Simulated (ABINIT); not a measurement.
# Excitons of MgS (Niningerite) on ever denser meshes, part 2 of 2

Aim: follow the lowest exciton of MgS (Niningerite) as the mesh is refined.

ABINIT 10.8.3.22 (patched build); LDA and many-body steps on it, plane waves. Known limits of the many-body steps: not at the basis limit; coarse k mesh; bindings not settled in the k mesh.

So far. Step 12 (Empty states on the mesh, 8×8×8 mesh, 22 bands): On this mesh the gap is 2.607 eV.

**13. Denser, shifted k mesh (8×8×8)**

This step: Bethe-Salpeter equation on LDA with a scissors shift, plane waves, norm-conserving pseudopotentials.

run.abi reads:

```
acell 3*1.0 Angstrom
rprim 
  0.000000000000 2.601650000000 2.601650000000
  2.601650000000 0.000000000000 2.601650000000
  2.601650000000 2.601650000000 0.000000000000
ntypat 2
znucl 12 16
natom 2
typat 1 2
xred 
  0.000000000000 0.000000000000 0.000000000000
  0.500000000000 0.500000000000 0.500000000000
pp_dirpath "pseudos"
pseudos "Mg.upf, S.upf"
ecut 38
ngkpt 8 8 8
nshiftk 1
shiftk 0.11 0.21 0.31
kptopt 3
chksymbreak 0
istwfk *1
occopt 1
irdwfk 1
optdriver 99
bs_calctype 1
mbpt_sciss 1.733 eV
bs_loband 6
nband 11
bs_exchange_term 1
bs_coulomb_term 21
bs_coupling 0
bs_algorithm 2
bs_freq_mesh 0 11 0.1 eV
zcut 0.15 eV
ecuteps 3
ecutwfn 19
inclvkb 2
mdf_epsinf 6.51
irdden 1
bs_haydock_niter 300
bs_haydock_tol -0.02 0
indata_prefix "in"
outdata_prefix "out"
tmpdata_prefix "tmp"
```

The run is started by

```
$ abinit run.abi > log
```

Wall time 12 min (1 MPI rank of Intel Xeon Platinum 8559C (Emerald Rapids), shared host); peak memory 1.8 GiB.

This step gave:

```
direct gap of the transition levels : 5.301 eV
transitions in the window           : 4608
Coulomb term of one mesh cell       : 0.2394 eV
```

Mean over the three Cartesian directions of q; broadening 0.15 eV; transition window only. Limits: finite bands, cutoff and mesh; exciton not shown settled in the k mesh. ε₂ against photon energy; read off at these points:

```csv
photon energy (eV),BSE,no electron-hole interaction,"Kohn-Sham, no shift"
0.000,0,0,0
0.250,0.00597,0.00448,0.00978
0.500,0.012,0.00897,0.0198
0.750,0.0183,0.0136,0.0303
1.000,0.0249,0.0185,0.0416
1.250,0.0319,0.0235,0.0541
1.500,0.0395,0.0289,0.0681
1.750,0.0479,0.0348,0.0843
2.000,0.0573,0.0412,0.104
2.250,0.0681,0.0484,0.127
2.500,0.0806,0.0563,0.158
2.750,0.0953,0.0655,0.199
3.000,0.113,0.0760,0.261
3.250,0.135,0.0885,0.384
3.500,0.163,0.103,0.769
3.750,0.199,0.122,0.865
4.000,0.249,0.144,1.15
4.250,0.323,0.174,2.38
4.500,0.443,0.215,3.74
4.750,0.716,0.280,5.93
5.000,1.65,0.404,8.68
5.250,1.83,0.813,9.88
5.500,2.94,0.851,12.9
5.750,6.71,1.25,15.6
5.800,7.47,1.43,15.9
6.000,10.3,2.47,14.8
6.250,14.1,3.93,11.3
6.400,17.0,5.26,9.74
6.500,16.8,6.07,9.29
6.750,13.2,8.87,8.26
7.000,14.5,9.88,9.31
7.250,10.2,13.2,10.7
7.500,7.71,15.6,10.9
7.600,7.08,16.0,10.2
7.750,6.14,14.6,9.23
8.000,5.67,11.0,7.83
8.250,5.16,9.19,6.05
8.500,5.83,8.21,4.89
8.750,6.87,9.37,3.67
8.900,7.22,10.1,3.10
9.000,7.01,10.9,2.75
9.250,6.20,10.8,2.40
9.500,6.09,9.12,2.39
9.750,5.34,7.67,2.09
10.000,4.63,5.96,1.58
10.250,3.99,4.80,1.47
10.500,3.28,3.59,1.25
10.750,2.72,2.72,1.02
```

**14. Window without empty bands**

run.abi: that of step 13 with these lines changed.

```diff
@@ -15,6 +15,6 @@
 ecut 38
-ngkpt 8 8 8
+ngkpt 4 4 4
 nshiftk 1
-shiftk 0.11 0.21 0.31
-kptopt 3
+shiftk 0 0 0
+kptopt 1
 chksymbreak 0
@@ -27,16 +27,13 @@
 bs_loband 6
-nband 11
+nband 8
 bs_exchange_term 1
-bs_coulomb_term 21
+bs_coulomb_term 11
 bs_coupling 0
-bs_algorithm 2
-bs_freq_mesh 0 11 0.1 eV
+bs_algorithm 1
+bs_freq_mesh 0 8 0.05 eV
 zcut 0.15 eV
-ecuteps 3
+ecuteps 4
 ecutwfn 19
 inclvkb 2
-mdf_epsinf 6.51
-irdden 1
-bs_haydock_niter 300
-bs_haydock_tol -0.02 0
+irdscr 1
 indata_prefix "in"
```

The run is started by

```
$ abinit run.abi > log
```

It took 0.85 s on 1 MPI rank; peak memory 0.05 GiB.

The run stopped with an error after 0.85 s.

The program's words: BSp%nbnds cannot be smaller than homo while BSp%nbnds = 8 and Dtset%nelect =    16.00

The fault put into this input: window without empty bands.

**15. The runs together**

Times are wall times on 1 MPI rank of Intel Xeon Platinum 8559C (Emerald Rapids), shared host, good to a factor of about two.

```csv
run,mesh,transitions,broadening (eV),direct gap (eV),lowest state (eV),binding (eV),mesh cell's term (eV),tallest peak (eV),height,time
excitons,4×4×4,576,0.15,5.209,4.739,0.471,0.479,6.10,33.9,12 s
triplet (no exchange term),4×4×4,384,0.15,5.209,4.709,0.500,0.479,-,-,6.2 s
beyond Tamm-Dancoff,4×4×4,384,0.15,5.209,4.740,0.469,0.479,6.10,32.5,13 s
RPA with local fields (no direct term),4×4×4,576,0.15,5.209,-,-,-,7.20,23.2,1.6 s
model screening,4×4×4,576,0.15,5.209,-,-,0.479,6.20,30.8,13 s
"denser, shifted k mesh (6×6×6)",6×6×6,1944,0.15,5.370,-,-,0.319,6.30,20.1,2.2 min
"denser, shifted k mesh (8×8×8)",8×8×8,4608,0.15,5.301,-,-,0.239,6.40,17.0,12 min
```

**16. Summary of results**

| Property | Result |
| --- | --- |
| excitons | lowest state 4.739 eV (not settled in the k mesh) |
| triplet (no exchange term) | lowest state 4.709 eV (not settled in the k mesh) |
| beyond Tamm-Dancoff | lowest state 4.740 eV (not settled in the k mesh) |
| RPA with local fields (no direct term) | tallest peak 7.2 eV |
| model screening | tallest peak 6.2 eV |
| denser, shifted k mesh (6×6×6) | tallest peak 6.3 eV |
| denser, shifted k mesh (8×8×8) | tallest peak 6.4 eV |

What this shows: On the 4×4×4 mesh the lowest exciton lies at 4.739 eV, 0.471 eV below the direct gap; one cell of the mesh carries a screened Coulomb term of 0.48 eV, so this binding is not shown settled. Triplet (no exchange term), against «excitons (4×4×4)»: the lowest state moves by −0.030 eV (keys changed: nband, bs_exchange_term and bs_freq_mesh). Triplets are dark. Beyond Tamm-Dancoff, against «excitons (4×4×4)»: the lowest state stays within 0.01 eV (keys changed: nband, bs_coupling and bs_freq_mesh). RPA with local fields (no direct term), against «excitons (4×4×4)»: the tallest peak goes from 6.10 eV to 7.20 eV (keys changed: bs_coulomb_term, bs_algorithm, bs_haydock_niter and bs_haydock_tol). Model screening, against «excitons (4×4×4)»: the tallest peak goes from 6.10 eV to 6.20 eV (keys changed: bs_coulomb_term, bs_algorithm, irdscr, mdf_epsinf, irdden, bs_haydock_niter and bs_haydock_tol). Denser, shifted k mesh (6×6×6), against «model screening (4×4×4)»: the tallest peak goes from 6.20 eV to 6.30 eV (keys changed: ngkpt, shiftk, kptopt and ecuteps). Denser, shifted k mesh (8×8×8), against «denser, shifted k mesh (6×6×6)»: the tallest peak goes from 6.30 eV to 6.40 eV (keys changed: ngkpt). For «beyond Tamm-Dancoff» the program prints the energy to 0.01 eV alone, so further digits and smaller shifts mean nothing. A rigid shift treats all transitions alike. In the G0W0 table the openings from the upper filled bands to the empty bands at the same k run from +1.60 to +1.82 eV (median +1.75), where the shift is +1.73 eV, so peaks stand off by such differences. Lines within a few meV of each other can be one level split by numerical noise, or distinct levels. Screening is static and electronic alone, and only transitions inside the band window count. The 4×4×4 mesh is coarse for this cell, which bears on the long-range parts of exchange and screening.

[Paths, hosts, dates, memory and timing lines, banners, echoed tables and standing remarks are left out of the program output.]

[Logs are printed without paths, hosts, clocks, repeated set-up lines and the standing remarks that a program may print on its own settings, such as how far it seeks lower states.]

[Runs of the session that timed out or met a known fault of the program may be left out.]

[Hosts, paths, dates, database ids (printed as entryN), source tags and the programs' standing remarks are cut or masked in the printed files.]

[G0W0 gaps are taken among the corrected bands and points alone; a level outside them can change the order at an edge.]

[Where the unnamed code stands beside ABINIT at settings called matched, ABINIT's density can come from a denser mesh and the files from another edition; pairs whose starting gaps differed by over 0.03 eV were left out, so agreement reads better than it is.]
